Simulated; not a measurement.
# CoS: which magnetic order is lowest

Does CoS prefer parallel or opposed moments?

Main program and level: unnamed code; LDA; plane-wave spin-polarised DFT, collinear, default PAW files, self-consistent single point.

Report form: the programs' logs are mostly left out.

In doubt: warnings of the run leave room for a lower electronic state (step 3), so energies may not be the lowest and differences between runs may mislead.

## (1) Set-up

The structure is tetragonal, space group P4/nmm (No. 129). The conventional cell has a = 3.623 Å, b = 3.623 Å, c = 5.013 Å, α = 90.00°, β = 90.00°, γ = 90.00°. Nearest to Co lie 4 S at 2.16 Å. Nearest to S lie 4 Co at 2.16 Å. Farther neighbours and most contacts between anions are not listed.

Coordinates:

```cif
data_structure
_symmetry_space_group_name_H-M 'P 1'
_symmetry_Int_Tables_number 1
_cell_length_a 3.6234
_cell_length_b 3.6234
_cell_length_c 5.0129
_cell_angle_alpha 90.000
_cell_angle_beta 90.000
_cell_angle_gamma 90.000
_cell_volume 65.81
loop_
_atom_site_label
_atom_site_type_symbol
_atom_site_fract_x
_atom_site_fract_y
_atom_site_fract_z
_atom_site_occupancy
Co1 Co 0.00000 0.00000 0.00000 1
Co2 Co 0.50000 0.50000 0.00000 1
S3 S 0.50000 0.00000 0.76509 1
S4 S 0.00000 0.50000 0.23491 1
```

## (2) Run 1 (ferro ++)

The first start has every moment pointing the same way.

Input file input.yaml:

```yaml
crystal:
  lattice:
    - [3.62337525, 0.0, 0.0]
    - [0.0, 3.62337525, 0.0]
    - [0.0, 0.0, 5.01288594]
  atoms:
    - { symbol: Co, position: [0.0, 0.0, 0.0], spin: 3.0 }
    - { symbol: Co, position: [0.5, 0.5, 0.0], spin: 3.0 }
    - { symbol: S, position: [0.5, 0.0, 0.7650949] }
    - { symbol: S, position: [0.0, 0.5, 0.2349051] }
magnetization:
  spin_polarized: true
kpoints:
  mp_grid: { grid: [6, 6, 6] }
hamiltonian:
  xc: lda
scf:
  occupations: { method: fermi_dirac, width: 0.1 }
  lower_state_search: "off"
checkpoint:
  write: ground.run
  compress: false
  write_wavefunctions: false
  write_every: 100000
```

Run with:

```sh
$ dft run input.yaml --threads 2 --pin off --max-ram 5120MiB --backend cpu --events-out ev --progress --plain --runs-dir out
```

Run time: 5.2 s. Hardware: 2 threads of Arm Neoverse V2, shared host; peak memory 0.38 GiB; 9.9 s of CPU time.

Site moment by atom:

```csv
atom,site moment (μB)
Co1,0.340
Co2,0.340
S3,0.018
S4,0.018
```

The run ends ferromagnetic, with moments up to 0.340 μB.

## (3) Run 2 (antiferro +−)

Opposed moments come next; the k mesh has the same density, so that energies compare.

Edit input.yaml of step 2 so:

```diff
@@ -7,3 +7,3 @@
     - { symbol: Co, position: [0.0, 0.0, 0.0], spin: 3.0 }
-    - { symbol: Co, position: [0.5, 0.5, 0.0], spin: 3.0 }
+    - { symbol: Co, position: [0.5, 0.5, 0.0], spin: -3.0 }
     - { symbol: S, position: [0.5, 0.0, 0.7650949] }
```

Elapsed: 15 s, on 2 threads; peak memory 0.37 GiB; 30 s of CPU time.

The site moment vanishes on all atoms.

The run ends non-magnetic by the rule used here (no moment over 0.15 μB; the largest is 0.000), 1.41 meV an atom above the first run in free energy.

## (4) Run 3 (antiferro q=(0,0,1/2) +−−+)

Wavevectors q are in fractions of the reciprocal vectors of the first cell as typed.

The cell is doubled to 8 atoms to hold this order.

input.yaml, the sections that differ from step 3:

```yaml
crystal:
  lattice:
    - [3.62337525, 0.0, 0.0]
    - [0.0, 3.62337525, 0.0]
    - [0.0, 0.0, 10.02577188]
  atoms:
    - { symbol: Co, position: [0.0, 0.0, 0.0], spin: 3.0 }
    - { symbol: Co, position: [0.0, 0.0, 0.5], spin: -3.0 }
    - { symbol: Co, position: [0.5, 0.5, 0.0], spin: -3.0 }
    - { symbol: Co, position: [0.5, 0.5, 0.5], spin: 3.0 }
    - { symbol: S, position: [0.5, 0.0, 0.38254745] }
    - { symbol: S, position: [0.5, 0.0, 0.88254745] }
    - { symbol: S, position: [0.0, 0.5, 0.11745255] }
    - { symbol: S, position: [0.0, 0.5, 0.61745255] }
kpoints:
  mp_grid: { grid: [6, 6, 3] }
# magnetization, hamiltonian, scf, checkpoint: as in step 3
```

The job ended after 7 s (2 threads; peak memory 0.52 GiB; 14 s of CPU time).

The site moment vanishes on all atoms.

The run ends non-magnetic by the rule used here (no moment over 0.15 μB; the largest is 0.000), 1.41 meV an atom above the first run in free energy.

## (5) Start 4: antiferro q=(0,1/2,1/2) +−+−

A self-consistent run from these starting moments shows which magnetic state they lead to.

The cell is doubled to 8 atoms to hold this order.

This run holds the same structure in another cell (b 3.623 → 7.247 Å, c 10.026 → 6.185 Å, α 90.0 → 54.1°).

input.yaml, the sections that differ from step 4:

```yaml
crystal:
  lattice:
    - [3.62337525, 0.0, 0.0]
    - [0.0, 7.2467505, 0.0]
    - [0.0, 3.62337525, 5.01288594]
  atoms:
    - { symbol: Co, position: [0.0, 0.0, 0.0], spin: 3.0 }
    - { symbol: Co, position: [0.0, 0.5, 0.0], spin: -3.0 }
    - { symbol: Co, position: [0.5, 0.25, 0.0], spin: 3.0 }
    - { symbol: Co, position: [0.5, 0.75, 0.0], spin: -3.0 }
    - { symbol: S, position: [0.5, 0.61745255, 0.7650949] }
    - { symbol: S, position: [0.5, 0.11745255, 0.7650949] }
    - { symbol: S, position: [0.0, 0.13254745, 0.2349051] }
    - { symbol: S, position: [0.0, 0.63254745, 0.2349051] }
kpoints:
  mp_grid: { grid: [6, 3, 6] }
# magnetization, hamiltonian, scf, checkpoint: as in step 4
```

Run time: 13 s. Hardware: 2 threads; peak memory 0.66 GiB.

The run ends non-magnetic by the rule used here (no moment over 0.15 μB; the largest is 0.000), 1.41 meV an atom above the first run in free energy.

## (6) Order 5, typed as antiferro q=(0,0,1/2) +−+−

The density is converged from the given moments; the state reached depends on that start.

This order needs a doubled cell of 8 atoms.

input.yaml, the sections that differ from step 5:

```yaml
crystal:
  lattice:
    - [3.62337525, 0.0, 0.0]
    - [0.0, 3.62337525, 0.0]
    - [0.0, 0.0, 10.02577188]
  atoms:
    - { symbol: Co, position: [0.0, 0.0, 0.0], spin: 3.0 }
    - { symbol: Co, position: [0.0, 0.0, 0.5], spin: -3.0 }
    - { symbol: Co, position: [0.5, 0.5, 0.0], spin: 3.0 }
    - { symbol: Co, position: [0.5, 0.5, 0.5], spin: -3.0 }
    - { symbol: S, position: [0.5, 0.0, 0.38254745] }
    - { symbol: S, position: [0.5, 0.0, 0.88254745] }
    - { symbol: S, position: [0.0, 0.5, 0.11745255] }
    - { symbol: S, position: [0.0, 0.5, 0.61745255] }
kpoints:
  mp_grid: { grid: [6, 6, 3] }
# magnetization, hamiltonian, scf, checkpoint: as in step 5
```

Run time: 7.5 s. Hardware: 2 threads; peak memory 0.52 GiB; 15 s of CPU time.

The run ends antiferromagnetic, with moments up to 0.316 μB, 0.241 meV an atom above the first run in free energy.

## (7) Energies of the orders

Lowest of the starts tried; no proof of the ground state; «order kept» is no where a typed moment turned over or fell under 0.15 μB. Ranking, by row:

```csv
typed order,final state,order kept,energy over the lowest (meV an atom),energy (meV a magnetic atom),largest moment (μB),net moment (μB a cell),atoms
ferro ++,ferromagnetic,yes,0,0,0.34,0.755,4
"antiferro q=(0,0,1/2) +-+-",antiferromagnetic,yes,0.241,0.482,0.316,0,8
"antiferro q=(0,1/2,1/2) +-+-",non-magnetic,no,1.408,2.816,0,0,8
antiferro +-,non-magnetic,no,1.408,2.817,0,0,4
"antiferro q=(0,0,1/2) +--+",non-magnetic,no,1.408,2.817,0,0,8
```

## (8) Outcome

```json
{
 "lowest state found": "ferromagnetic (typed ferro ++)",
 "largest site moment in that state": "0.340 μB",
 "net moment a cell in that state": "0.75 μB",
 "next state": "antiferromagnetic, 0.482 meV a magnetic atom higher"
}
```

What this shows: Of the runs that finished, the ferromagnetic state from the start «ferro ++» lies lowest, with moments up to 0.340 μB, 0.48 meV a magnetic atom below the next, an antiferromagnetic state. The two lowest states lie so close that the mesh, the functional or spin–orbit coupling could swap them. 3 of 5 starts lost or turned typed moments, so their energies belong to the state reached, not the one typed. These are free energies at a smearing of 0.1 eV; extrapolated to zero width the step to the next state is 1.42 meV a magnetic atom.

**Limits.** Only free energies at a smearing of 0.1 eV are compared; with states at the Fermi level the differences shift at zero width. Only 3 distinct end states were reached, which is no proof of the ground state: further patterns and wavevectors are not in the ranking. The cell is a computed entry of a database, at its computed volume; whether it is the phase that this substance takes at low temperature was not checked, so the results belong to this structure alone. The program's own search for lower states was off in the run that this rests on. This state has no gap, for one spin at least. Whether the real crystal is a metal was not checked: correlation or a distortion that this level or cell lacks can open a gap in such compounds.

[Logs and program files are shortened in this print: banners, set-up blocks, solver, clock and traceback lines can be left out without a mark of their own.]

[Logs are printed without paths, hosts, clocks, repeated set-up lines and the standing remarks that a program may print on its own settings, such as how far it seeks lower states.]

[Hosts, paths, dates, database ids (printed as entryN), source tags and the programs' standing remarks are cut or masked in the printed files.]

[Where a cell is said to come from a database of computed structures, the database is the Materials Project.]
